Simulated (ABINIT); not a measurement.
# Zero-point renormalisation of the gap of AlN by perturbation theory

Aim: the zero-point and thermal shift of the gap of AlN in non-adiabatic Allen–Heine–Cardona theory.

Method: DFT LDA, scalar-relativistic, plane waves, PseudoDojo norm-conserving pseudopotentials, in ABINIT 10.8.3.

This is a report of a sequence of runs, with most program output left out.

### 1. Set-up

It takes space group Fm-3m (No. 225, cubic). Conventional cell: a = 4.069 Å, b = 4.069 Å, c = 4.069 Å, α = 90.00°, β = 90.00°, γ = 90.00°. Al has 6 N at 2.03 Å nearest. Nearest to N lie 6 Al at 2.03 Å. Farther neighbours and most contacts between anions are not listed.

### 2. Relaxing the structure

Gaps and masses hang on the geometry, which is therefore relaxed at this level first.

Contents of relax.abi:

```
# relaxation
ionmov 2
optcell 2
ecutsm 0.5
dilatmx 1.08
ntime 40
tolmxf 2.0d-06
tolvrs 1.0d-14
prtwf 0
prtden 0
chksymtnons 0

# basis, mesh and filling
ecut 42.0
ngkpt 6 6 6
nshiftk 1
shiftk 0.0 0.0 0.0
istwfk *1
occopt 1
nband 4
nstep 100
diemac 9.0
prtebands 0
prtgsr 0

# cell and atoms
acell 5.437201167 5.437201167 5.437201167
rprim 
    -0.7071067812 0.0 0.7071067812
    0.0 0.7071067812 0.7071067812
    -0.7071067812 0.7071067812 0.0
ntypat 2
znucl 13 7
natom 2
typat 1 2
xred 
    0.5 0.5 0.5
    0.0 0.0 0.0
pp_dirpath "./pseudo"
pseudos "Al.upf, N.upf"
```

On the command line:

```bash
$ OMP_NUM_THREADS=1 mpirun -n 5 abinit relax.abi > relax.log
```

Run time: 32 s. Hardware: 5 MPI ranks of Intel Xeon at 2.80GHz (Skylake/Cascade Lake), shared host; peak memory 0.08 GiB; 1.8 min of CPU time.

The steps of the relaxation:

```tsv
step	energy less that of the first step (eV)	largest force (eV/Å)	volume (Å³)
1	0.0000	0.0000	16.84
2	-0.0299	0.0000	16.22
3	-0.0316	0.0000	16.03
4	-0.0316	0.0000	16.04
5	-0.0316	0.0000	16.04
```

```tsv
conventional cell, symmetrised	before	after	change
a (Å)	4.069	4.004	-1.6 %
b (Å)	4.069	4.004	-1.6 %
c (Å)	4.069	4.004	-1.6 %
volume (Å³/atom)	8.42	8.02	-4.7 %
```

The relaxed structure:

```
Al N
1.0
    -2.00182    0.00000    2.00182
     0.00000    2.00182    2.00182
    -2.00182    2.00182    0.00000
Al N
1 1
Cartesian
  -2.0018 2.0018 2.0018
  0.0000 0.0000 0.0000
```

This step gave:

- free energy: -349.2958 eV
- volume per atom: 8.022 Å³
- pressure: -7.07e-7 GPa

The cell shrank by 4.7 % in volume.

### 3. Ground state

The ground state, with its potential written out for the Sternheimer part of the self-energy.

Contents of gs.abi:

```
# ground state
tolvrs 1.0d-16
prtden 1
prtwf 1

# basis, mesh and filling
ecut 42.0
ngkpt 8 8 8
nshiftk 1
shiftk 0.0 0.0 0.0
istwfk *1
occopt 1
nband 4
nstep 100
diemac 9.0
prtebands 0
prtgsr 0

# cell and atoms
acell 5.349811162 5.349811162 5.349811162
rprim 
    -0.7071067812 0.0 0.7071067812
    0.0 0.7071067812 0.7071067812
    -0.7071067812 0.7071067812 0.0
ntypat 2
znucl 13 7
natom 2
typat 1 2
xred 
    0.5 0.5 0.5
    0.0 0.0 0.0
pp_dirpath "./pseudo"
pseudos "Al.upf, N.upf"

prtpot 1
```

On the command line:

```bash
$ OMP_NUM_THREADS=1 mpirun -n 5 abinit gs.abi > gs.log
```

It took 12 s on 5 MPI ranks; peak memory 0.07 GiB; 35 s of CPU time.

Numbers from this step:

- free energy: -349.3006 eV
- pressure: -0.01188 GPa

The run ends at a pressure of -0.01 GPa.

### 4. Linear response on the coarse mesh

Phonons and first-order potentials on the 4×4×4 mesh, with the field response for the long-range dipole terms.

Contents of dfpt.abi:

```
ndtset 9

# common to the responses
getwfk_filepath "gso_WFK"
nqpt 1
kptopt 3
rfphon 1
rfatpol 1 2
rfdir 1 1 1
tolvrs 1.0d-08
prtpot 1
prtwf 0
prepgkk 0

# d/dk
qpt1 0.0 0.0 0.0
kptopt1 2
rfphon1 0
rfelfd1 2
iscf1 -3
tolvrs1 0.0
tolwfr1 1.0d-18
prtwf1 1
prtpot1 0

# zone centre: displacements and field
qpt2 0.0 0.0 0.0
kptopt2 2
rfelfd2 3
getddk2 1

# the other wavevectors
qpt3 0.25 0.0 0.0
qpt4 0.5 0.0 0.0
qpt5 0.25 0.25 0.0
qpt6 0.5 0.25 0.0
qpt7 -0.25 0.25 0.0
qpt8 0.5 0.5 0.0
qpt9 -0.25 0.5 0.25
getwfq_filepath3 "gso_WFK"
getwfq_filepath4 "gso_WFK"
getwfq_filepath5 "gso_WFK"
getwfq_filepath6 "gso_WFK"
getwfq_filepath7 "gso_WFK"
getwfq_filepath8 "gso_WFK"
getwfq_filepath9 "gso_WFK"

# basis, mesh and filling
ecut 42.0
ngkpt 8 8 8
nshiftk 1
shiftk 0.0 0.0 0.0
istwfk *1
occopt 1
nband 4
nstep 100
diemac 9.0
prtebands 0
prtgsr 0

# cell and atoms
acell 5.349811162 5.349811162 5.349811162
rprim 
    -0.7071067812 0.0 0.7071067812
    0.0 0.7071067812 0.7071067812
    -0.7071067812 0.7071067812 0.0
ntypat 2
znucl 13 7
natom 2
typat 1 2
xred 
    0.5 0.5 0.5
    0.0 0.0 0.0
pp_dirpath "./pseudo"
pseudos "Al.upf, N.upf"
```

On the command line:

```bash
$ OMP_NUM_THREADS=1 mpirun -n 5 abinit dfpt.abi > dfpt.log
```

It took 14 min on 5 MPI ranks; peak memory 0.11 GiB.

ε∞:

```
4.99 0.00 0.00
0.00 4.99 0.00
0.00 0.00 4.99
```

The ε∞ is isotropic, 4.99.

### 5. Bands for the sum, k-mesh 4×4×4

The sum over wavevectors needs wavefunctions at k + q, with a few empty bands.

Contents of nscf4_14.abi:

```
# bands on the mesh of the sum
iscf -2
getden_filepath "gso_DEN"
tolwfr 1.0d-16
nbdbuf 4
prtwf 1

# basis, mesh and filling
ecut 42.0
ngkpt 4 4 4
nshiftk 1
shiftk 0.0 0.0 0.0
istwfk *1
occopt 1
nband 18
nstep 100
diemac 9.0
prtebands 0
prtgsr 0

# cell and atoms
acell 5.349811162 5.349811162 5.349811162
rprim 
    -0.7071067812 0.0 0.7071067812
    0.0 0.7071067812 0.7071067812
    -0.7071067812 0.7071067812 0.0
ntypat 2
znucl 13 7
natom 2
typat 1 2
xred 
    0.5 0.5 0.5
    0.0 0.0 0.0
pp_dirpath "./pseudo"
pseudos "Al.upf, N.upf"
```

On the command line:

```bash
$ OMP_NUM_THREADS=1 mpirun -n 5 abinit nscf4_14.abi > nscf4_14.log
```

Elapsed: 4.8 s, on 5 MPI ranks; peak memory 0.07 GiB.

This step gave:

```
gap on the mesh of this run : 4.767 eV
```

### 6. The electron–phonon self-energy, k-mesh 4×4×4, fine mesh 4×4×4

The Fan–Migdal and Debye–Waller terms at the band edges. High empty bands enter by the Sternheimer equation, and the divergence of polar coupling at the zone centre is integrated analytically.

Contents of eph_q4.abi:

```
# electron-phonon self-energy
optdriver 7
eph_task 4
getddb_filepath "merged_DDB"
getdvdb_filepath "merged_DVDB"
getwfk_filepath "nscf4_14o_WFK"
getpot_filepath "gso_POT"
ddb_ngqpt 4 4 4
eph_ngqpt_fine 4 4 4
eph_stern 1
eph_intmeth 1
zcut 0.01 eV
tmesh 0.0 100.0 9
gw_qprange 0
symsigma 1
eph_frohl_ntheta 12
nfreqsp 241
freqspmax 2.4 eV
prtphdos 0
mixprec 1
boxcutmin 1.1
tolwfr 1.0d-14

# basis, mesh and filling
ecut 42.0
ngkpt 4 4 4
nshiftk 1
shiftk 0.0 0.0 0.0
istwfk *1
occopt 1
nband 14
nstep 100
diemac 9.0
prtebands 0
prtgsr 0

# cell and atoms
acell 5.349811162 5.349811162 5.349811162
rprim 
    -0.7071067812 0.0 0.7071067812
    0.0 0.7071067812 0.7071067812
    -0.7071067812 0.7071067812 0.0
ntypat 2
znucl 13 7
natom 2
typat 1 2
xred 
    0.5 0.5 0.5
    0.0 0.0 0.0
pp_dirpath "./pseudo"
pseudos "Al.upf, N.upf"
```

Contents of mrgddb.in:

```
merged_DDB
merged
8
dfpto_DS2_DDB
dfpto_DS3_DDB
dfpto_DS4_DDB
dfpto_DS5_DDB
dfpto_DS6_DDB
dfpto_DS7_DDB
dfpto_DS8_DDB
dfpto_DS9_DDB
```

Contents of mrgdv.in:

```
merged_DVDB
merged
28
dfpto_DS2_POT1
dfpto_DS2_POT4
dfpto_DS3_POT1
dfpto_DS3_POT2
dfpto_DS3_POT4
dfpto_DS3_POT5
dfpto_DS4_POT1
dfpto_DS4_POT2
dfpto_DS4_POT4
dfpto_DS4_POT5
dfpto_DS5_POT1
dfpto_DS5_POT4
dfpto_DS6_POT1
dfpto_DS6_POT2
dfpto_DS6_POT3
dfpto_DS6_POT4
dfpto_DS6_POT5
dfpto_DS6_POT6
dfpto_DS7_POT1
dfpto_DS7_POT3
dfpto_DS7_POT4
dfpto_DS7_POT6
dfpto_DS8_POT1
dfpto_DS8_POT4
dfpto_DS9_POT1
dfpto_DS9_POT2
dfpto_DS9_POT4
dfpto_DS9_POT5
```

On the command line:

```bash
$ OMP_NUM_THREADS=1 mpirun -n 5 abinit eph_q4.abi > eph_q4.log
```

The job ended after 6.1 s (5 MPI ranks; peak memory 0.08 GiB; 29 s of CPU time).

Bands 1 to 4 are filled. Self energy, by row:

```tsv
T (K)	k1	k2	k3	band	E_KS (eV)	E_QP (eV)	E_QP - E_KS (eV)	Re Sigma(E_KS) (eV)	Im Sigma(E_KS) (eV)	Z	Fan-Migdal (eV)	Debye-Waller (eV)
0	0	0	0	2	9.845	10.13	0.284	0.309	-0.001	0.918	-2.377	2.686
0	0	0	0	3	9.845	10.13	0.284	0.309	-0.001	0.918	-2.377	2.686
0	0	0	0	4	9.845	10.13	0.284	0.309	-0.001	0.918	-2.377	2.686
0	0	0	0	5	16.05	15.64	-0.407	-0.458	-0.001	0.888	-0.784	0.326
300	0	0	0	2	9.845	10.13	0.285	0.315	-0.001	0.903	-2.918	3.233
300	0	0	0	3	9.845	10.13	0.285	0.315	-0.001	0.903	-2.918	3.233
300	0	0	0	4	9.845	10.13	0.285	0.315	-0.001	0.903	-2.918	3.233
300	0	0	0	5	16.05	15.63	-0.423	-0.492	-0.002	0.859	-0.895	0.403
600	0	0	0	2	9.845	10.13	0.291	0.338	-0.002	0.86	-4.569	4.907
600	0	0	0	3	9.845	10.13	0.291	0.338	-0.002	0.86	-4.569	4.907
600	0	0	0	4	9.845	10.13	0.291	0.338	-0.002	0.86	-4.569	4.907
600	0	0	0	5	16.05	15.6	-0.452	-0.611	-0.004	0.74	-1.233	0.622
0	0.5	0.5	0	3	6.96	7.176	0.216	0.236	-0.001	0.915	-1.583	1.82
0	0.5	0.5	0	4	6.96	7.176	0.216	0.236	-0.001	0.915	-1.583	1.82
0	0.5	0.5	0	5	14.61	14.31	-0.304	-0.312	0	0.976	-0.432	0.12
300	0.5	0.5	0	3	6.96	7.171	0.211	0.234	-0.001	0.902	-1.96	2.193
300	0.5	0.5	0	4	6.96	7.171	0.211	0.234	-0.001	0.902	-1.96	2.193
300	0.5	0.5	0	5	14.61	14.3	-0.314	-0.323	0	0.971	-0.495	0.171
600	0.5	0.5	0	3	6.96	7.156	0.196	0.227	-0.002	0.863	-3.105	3.332
600	0.5	0.5	0	4	6.96	7.156	0.196	0.227	-0.002	0.863	-3.105	3.332
600	0.5	0.5	0	5	14.61	14.27	-0.342	-0.358	0	0.956	-0.648	0.289
```

Non-adiabatic Allen-Heine-Cardona theory, fixed cell. The shift of the fundamental gap, on the mass shell by temperature:

```tsv
temperature (K)	shift of the fundamental gap, on the mass shell (meV)
0	-621
100	-622
200	-627
300	-638
400	-655
500	-674
600	-696
700	-720
800	-743
```

### 7. Self-energy, k-mesh 8×8×8, fine mesh 8×8×8

A denser mesh for the sum, with the potentials interpolated from the coarse one.

eph_q8.abi, as its differences from eph_q4.abi of step 6:

```diff
@@ -5,6 +5,6 @@
 getdvdb_filepath "merged_DVDB"
-getwfk_filepath "nscf4_14o_WFK"
+getwfk_filepath "nscf8_14o_WFK"
 getpot_filepath "gso_POT"
 ddb_ngqpt 4 4 4
-eph_ngqpt_fine 4 4 4
+eph_ngqpt_fine 8 8 8
 eph_stern 1
@@ -25,3 +25,3 @@
 ecut 42.0
-ngkpt 4 4 4
+ngkpt 8 8 8
 nshiftk 1
```

On the command line:

```bash
$ OMP_NUM_THREADS=1 mpirun -n 5 abinit eph_q8.abi > eph_q8.log
```

Wall time 10 s (5 MPI ranks); peak memory 0.1 GiB; 50 s of CPU time.

Bands 1 to 4 are filled; E_QP and Z are left blank where the level sits near a pole and the linearised equation fails. Self energy, by row:

```tsv
T (K)	k1	k2	k3	band	E_KS (eV)	E_QP (eV)	E_QP - E_KS (eV)	Re Sigma(E_KS) (eV)	Im Sigma(E_KS) (eV)	Z	Fan-Migdal (eV)	Debye-Waller (eV)
0	0	0	0	2	9.845	10.03	0.181	0.217	-0.002	0.833	-2.513	2.73
0	0	0	0	3	9.845	10.03	0.181	0.217	-0.002	0.833	-2.513	2.73
0	0	0	0	4	9.845	10.03	0.181	0.217	-0.002	0.833	-2.513	2.73
0	0	0	0	5	16.05	15.76	-0.296	-0.355	-0.002	0.835	-0.687	0.332
300	0	0	0	2	9.845	10.03	0.181	0.227	-0.003	0.796	-3.16	3.388
300	0	0	0	3	9.845	10.03	0.181	0.227	-0.003	0.796	-3.16	3.388
300	0	0	0	4	9.845	10.03	0.181	0.227	-0.003	0.796	-3.16	3.388
300	0	0	0	5	16.05	15.74	-0.31	-0.391	-0.003	0.793	-0.814	0.423
600	0	0	0	2	9.845	10.03	0.18	0.271	-0.005	0.664	-4.938	5.209
600	0	0	0	3	9.845	10.03	0.18	0.271	-0.005	0.664	-4.938	5.209
600	0	0	0	4	9.845	10.03	0.18	0.271	-0.005	0.664	-4.938	5.209
600	0	0	0	5	16.05	15.71	-0.345	-0.511	-0.005	0.674	-1.172	0.661
0	0.5	0.5	0	3	6.96	-	-	-0.084	-0.085	-	-1.933	1.85
0	0.5	0.5	0	4	6.96	-	-	-0.084	-0.085	-	-1.933	1.85
0	0.5	0.5	0	5	14.61	14.41	-0.201	-0.21	0	0.955	-0.333	0.122
300	0.5	0.5	0	3	6.96	-	-	-0.096	-0.09	-	-2.394	2.298
300	0.5	0.5	0	4	6.96	-	-	-0.096	-0.09	-	-2.394	2.298
300	0.5	0.5	0	5	14.61	14.4	-0.213	-0.225	-0.001	0.948	-0.406	0.181
600	0.5	0.5	0	3	6.96	-	-	-0.138	-0.11	-	-3.676	3.537
600	0.5	0.5	0	4	6.96	-	-	-0.138	-0.11	-	-3.676	3.537
600	0.5	0.5	0	5	14.61	14.36	-0.25	-0.27	-0.001	0.926	-0.579	0.309
```

Non-adiabatic Allen-Heine-Cardona theory, fixed cell. Shift of the fundamental gap, on the mass shell against temperature:

```tsv
temperature (K)	shift of the fundamental gap, on the mass shell (meV)
0	-427
100	-429
200	-436
300	-452
400	-477
500	-507
600	-541
700	-579
800	-618
```

On the mass shell the zero-point shift moves by +194 meV from the mesh before.

### 8. The electron–phonon self-energy, k-mesh 16×16×16, fine mesh 16×16×16

eph_q16.abi, as its differences from eph_q8.abi of step 7:

```diff
@@ -5,6 +5,6 @@
 getdvdb_filepath "merged_DVDB"
-getwfk_filepath "nscf8_14o_WFK"
+getwfk_filepath "nscf16_14o_WFK"
 getpot_filepath "gso_POT"
 ddb_ngqpt 4 4 4
-eph_ngqpt_fine 8 8 8
+eph_ngqpt_fine 16 16 16
 eph_stern 1
@@ -25,3 +25,3 @@
 ecut 42.0
-ngkpt 8 8 8
+ngkpt 16 16 16
 nshiftk 1
```

On the command line:

```bash
$ OMP_NUM_THREADS=1 mpirun -n 5 abinit eph_q16.abi > eph_q16.log
```

Wall time 43 s (5 MPI ranks); peak memory 0.14 GiB; 2.9 min of CPU time.

Bands 1 to 4 are filled; E_QP and Z are left blank where the level sits near a pole and the linearised equation fails. Self energy, by row:

```tsv
T (K)	k1	k2	k3	band	E_KS (eV)	E_QP (eV)	E_QP - E_KS (eV)	Re Sigma(E_KS) (eV)	Im Sigma(E_KS) (eV)	Z	Fan-Migdal (eV)	Debye-Waller (eV)
0	0	0	0	2	9.845	9.98	0.136	0.19	-0.004	0.712	-2.554	2.744
0	0	0	0	3	9.845	9.98	0.136	0.19	-0.004	0.712	-2.554	2.744
0	0	0	0	4	9.845	9.98	0.136	0.19	-0.004	0.712	-2.554	2.744
0	0	0	0	5	16.05	15.82	-0.228	-0.295	-0.007	0.772	-0.629	0.334
300	0	0	0	2	9.845	9.975	0.131	0.202	-0.006	0.649	-3.278	3.479
300	0	0	0	3	9.845	9.975	0.131	0.202	-0.006	0.649	-3.278	3.479
300	0	0	0	4	9.845	9.975	0.131	0.202	-0.006	0.649	-3.278	3.479
300	0	0	0	5	16.05	15.8	-0.249	-0.333	-0.008	0.748	-0.767	0.434
600	0	0	0	2	9.845	-	-	0.242	-0.012	-	-5.149	5.391
600	0	0	0	3	9.845	-	-	0.242	-0.012	-	-5.149	5.391
600	0	0	0	4	9.845	-	-	0.242	-0.012	-	-5.149	5.391
600	0	0	0	5	16.05	15.75	-0.304	-0.462	-0.012	0.659	-1.145	0.683
0	0.5	0.5	0	3	6.96	-	-	0.131	-0.127	-	-1.728	1.859
0	0.5	0.5	0	4	6.96	-	-	0.131	-0.127	-	-1.728	1.859
0	0.5	0.5	0	5	14.61	14.46	-0.154	-0.172	-0.001	0.895	-0.295	0.123
300	0.5	0.5	0	3	6.96	-	-	0.129	-0.142	-	-2.232	2.36
300	0.5	0.5	0	4	6.96	-	-	0.129	-0.142	-	-2.232	2.36
300	0.5	0.5	0	5	14.61	14.45	-0.166	-0.188	-0.001	0.882	-0.374	0.186
600	0.5	0.5	0	3	6.96	-	-	0.13	-0.201	-	-3.531	3.661
600	0.5	0.5	0	4	6.96	-	-	0.13	-0.201	-	-3.531	3.661
600	0.5	0.5	0	5	14.61	14.41	-0.198	-0.245	-0.002	0.806	-0.564	0.319
```

Non-adiabatic Allen-Heine-Cardona theory, fixed cell. The shift of the fundamental gap, on the mass shell by temperature:

```tsv
temperature (K)	shift of the fundamental gap, on the mass shell (meV)
0	-362
100	-363
200	-372
300	-390
400	-416
500	-449
600	-487
700	-529
800	-572
```

On the mass shell the zero-point shift moves by +65 meV from the mesh before.

### 9. The electron–phonon self-energy, k-mesh 24×24×24, fine mesh 24×24×24

eph_q24.abi, as its differences from eph_q16.abi of step 8:

```diff
@@ -5,6 +5,6 @@
 getdvdb_filepath "merged_DVDB"
-getwfk_filepath "nscf16_14o_WFK"
+getwfk_filepath "nscf24_14o_WFK"
 getpot_filepath "gso_POT"
 ddb_ngqpt 4 4 4
-eph_ngqpt_fine 16 16 16
+eph_ngqpt_fine 24 24 24
 eph_stern 1
@@ -25,3 +25,3 @@
 ecut 42.0
-ngkpt 16 16 16
+ngkpt 24 24 24
 nshiftk 1
```

On the command line:

```bash
$ OMP_NUM_THREADS=1 mpirun -n 5 abinit eph_q24.abi > eph_q24.log
```

Wall time 75 s (5 MPI ranks); peak memory 0.22 GiB.

Bands 1 to 4 are filled; E_QP and Z are left blank where the level sits near a pole and the linearised equation fails. Self energy, by row:

```tsv
T (K)	k1	k2	k3	band	E_KS (eV)	E_QP (eV)	E_QP - E_KS (eV)	Re Sigma(E_KS) (eV)	Im Sigma(E_KS) (eV)	Z	Fan-Migdal (eV)	Debye-Waller (eV)
0	0	0	0	2	9.845	9.967	0.123	0.187	-0.005	0.656	-2.56	2.747
0	0	0	0	3	9.845	9.967	0.123	0.187	-0.005	0.656	-2.56	2.747
0	0	0	0	4	9.845	9.967	0.123	0.187	-0.005	0.656	-2.56	2.747
0	0	0	0	5	16.05	15.81	-0.245	-0.299	-0.011	0.821	-0.633	0.334
300	0	0	0	2	9.845	9.971	0.126	0.198	-0.009	0.637	-3.312	3.51
300	0	0	0	3	9.845	9.971	0.126	0.198	-0.009	0.637	-3.312	3.51
300	0	0	0	4	9.845	9.971	0.126	0.198	-0.009	0.637	-3.312	3.51
300	0	0	0	5	16.05	15.79	-0.265	-0.34	-0.016	0.777	-0.778	0.438
600	0	0	0	2	9.845	10.01	0.163	0.235	-0.032	0.693	-5.218	5.453
600	0	0	0	3	9.845	10.01	0.163	0.235	-0.032	0.693	-5.218	5.453
600	0	0	0	4	9.845	10.01	0.163	0.235	-0.032	0.693	-5.218	5.453
600	0	0	0	5	16.05	15.77	-0.286	-0.498	-0.045	0.575	-1.189	0.691
0	0.5	0.5	0	3	6.96	7.025	0.064	0.126	-0.161	0.511	-1.735	1.861
0	0.5	0.5	0	4	6.96	7.025	0.064	0.126	-0.161	0.511	-1.735	1.861
0	0.5	0.5	0	5	14.61	14.47	-0.139	-0.165	-0.002	0.839	-0.289	0.123
300	0.5	0.5	0	3	6.96	-	-	0.121	-0.182	-	-2.261	2.381
300	0.5	0.5	0	4	6.96	-	-	0.121	-0.182	-	-2.261	2.381
300	0.5	0.5	0	5	14.61	-	-	-0.18	-0.008	-	-0.368	0.188
600	0.5	0.5	0	3	6.96	-	-	0.117	-0.249	-	-3.586	3.703
600	0.5	0.5	0	4	6.96	-	-	0.117	-0.249	-	-3.586	3.703
600	0.5	0.5	0	5	14.61	-	-	-0.221	-0.059	-	-0.544	0.322
```

Non-adiabatic Allen-Heine-Cardona theory, fixed cell. The shift of the fundamental gap, on the mass shell by temperature:

```tsv
temperature (K)	shift of the fundamental gap, on the mass shell (meV)
0	-352
100	-354
200	-363
300	-378
400	-400
500	-426
600	-456
700	-488
800	-521
```

On the mass shell the zero-point shift moves by +10 meV from the mesh before.

### 10. Bands for the sum, k-mesh 32×32×32

The geometry of step 5 again, with the k-mesh changed.

nscf32_14.abi, as its differences from nscf4_14.abi of step 5:

```diff
@@ -9,3 +9,3 @@
 ecut 42.0
-ngkpt 4 4 4
+ngkpt 32 32 32
 nshiftk 1
```

The mesh is denser.

On the command line:

```bash
$ OMP_NUM_THREADS=1 mpirun -n 5 abinit nscf32_14.abi > nscf32_14.log
```

The job ended after 2.3 min (5 MPI ranks; peak memory 0.14 GiB; 11 min of CPU time).

### 11. The electron–phonon self-energy, k-mesh 32×32×32, fine mesh 32×32×32

eph_q32.abi, as its differences from eph_q24.abi of step 9:

```diff
@@ -5,6 +5,6 @@
 getdvdb_filepath "merged_DVDB"
-getwfk_filepath "nscf24_14o_WFK"
+getwfk_filepath "nscf32_14o_WFK"
 getpot_filepath "gso_POT"
 ddb_ngqpt 4 4 4
-eph_ngqpt_fine 24 24 24
+eph_ngqpt_fine 32 32 32
 eph_stern 1
@@ -25,3 +25,3 @@
 ecut 42.0
-ngkpt 24 24 24
+ngkpt 32 32 32
 nshiftk 1
```

On the command line:

```bash
$ OMP_NUM_THREADS=1 mpirun -n 5 abinit eph_q32.abi > eph_q32.log
```

The job ended after 2.7 min (5 MPI ranks; peak memory 0.37 GiB; 13 min of CPU time).

Bands 1 to 4 are filled; E_QP and Z are left blank where the level sits near a pole and the linearised equation fails. Self energy, by row:

```tsv
T (K)	k1	k2	k3	band	E_KS (eV)	E_QP (eV)	E_QP - E_KS (eV)	Re Sigma(E_KS) (eV)	Im Sigma(E_KS) (eV)	Z	Fan-Migdal (eV)	Debye-Waller (eV)
0	0	0	0	2	9.845	9.961	0.117	0.187	-0.006	0.625	-2.561	2.748
0	0	0	0	3	9.845	9.961	0.117	0.187	-0.006	0.625	-2.561	2.748
0	0	0	0	4	9.845	9.961	0.117	0.187	-0.006	0.625	-2.561	2.748
0	0	0	0	5	16.05	15.8	-0.252	-0.294	-0.013	0.856	-0.629	0.334
300	0	0	0	2	9.845	9.976	0.131	0.196	-0.012	0.668	-3.329	3.525
300	0	0	0	3	9.845	9.976	0.131	0.196	-0.012	0.668	-3.329	3.525
300	0	0	0	4	9.845	9.976	0.131	0.196	-0.012	0.668	-3.329	3.525
300	0	0	0	5	16.05	15.79	-0.263	-0.331	-0.016	0.795	-0.771	0.44
600	0	0	0	2	9.845	-	-	0.224	-0.048	-	-5.26	5.484
600	0	0	0	3	9.845	-	-	0.224	-0.048	-	-5.26	5.484
600	0	0	0	4	9.845	-	-	0.224	-0.048	-	-5.26	5.484
600	0	0	0	5	16.05	15.81	-0.245	-0.448	-0.032	0.547	-1.143	0.695
0	0.5	0.5	0	3	6.96	7.062	0.102	0.127	-0.16	0.804	-1.735	1.862
0	0.5	0.5	0	4	6.96	7.062	0.102	0.127	-0.16	0.804	-1.735	1.862
0	0.5	0.5	0	5	14.61	14.48	-0.131	-0.164	-0.003	0.798	-0.288	0.123
300	0.5	0.5	0	3	6.96	7.054	0.094	0.119	-0.182	0.785	-2.272	2.392
300	0.5	0.5	0	4	6.96	7.054	0.094	0.119	-0.182	0.785	-2.272	2.392
300	0.5	0.5	0	5	14.61	14.47	-0.146	-0.179	-0.004	0.812	-0.368	0.189
600	0.5	0.5	0	3	6.96	7.023	0.063	0.1	-0.247	0.632	-3.624	3.724
600	0.5	0.5	0	4	6.96	7.023	0.063	0.1	-0.247	0.632	-3.624	3.724
600	0.5	0.5	0	5	14.61	14.38	-0.23	-0.226	-0.018	1.018	-0.55	0.324
```

Non-adiabatic Allen-Heine-Cardona theory, fixed cell. The shift of the fundamental gap, on the mass shell by temperature:

```tsv
temperature (K)	shift of the fundamental gap, on the mass shell (meV)
0	-351
100	-353
200	-361
300	-375
400	-397
500	-422
600	-450
700	-480
800	-511
```

On the mass shell the zero-point shift moves by +1 meV from the mesh before.

(Continued in part 2 of 2.)

[Launcher and loader lines and one remark on files are left out of these logs.]

[Logs are printed without paths, hosts, clocks, repeated set-up lines and the standing remarks that a program may print on its own settings, such as how far it seeks lower states.]

[Hosts, paths, dates, database ids (printed as entryN), source tags and the programs' standing remarks are cut or masked in the printed files.]
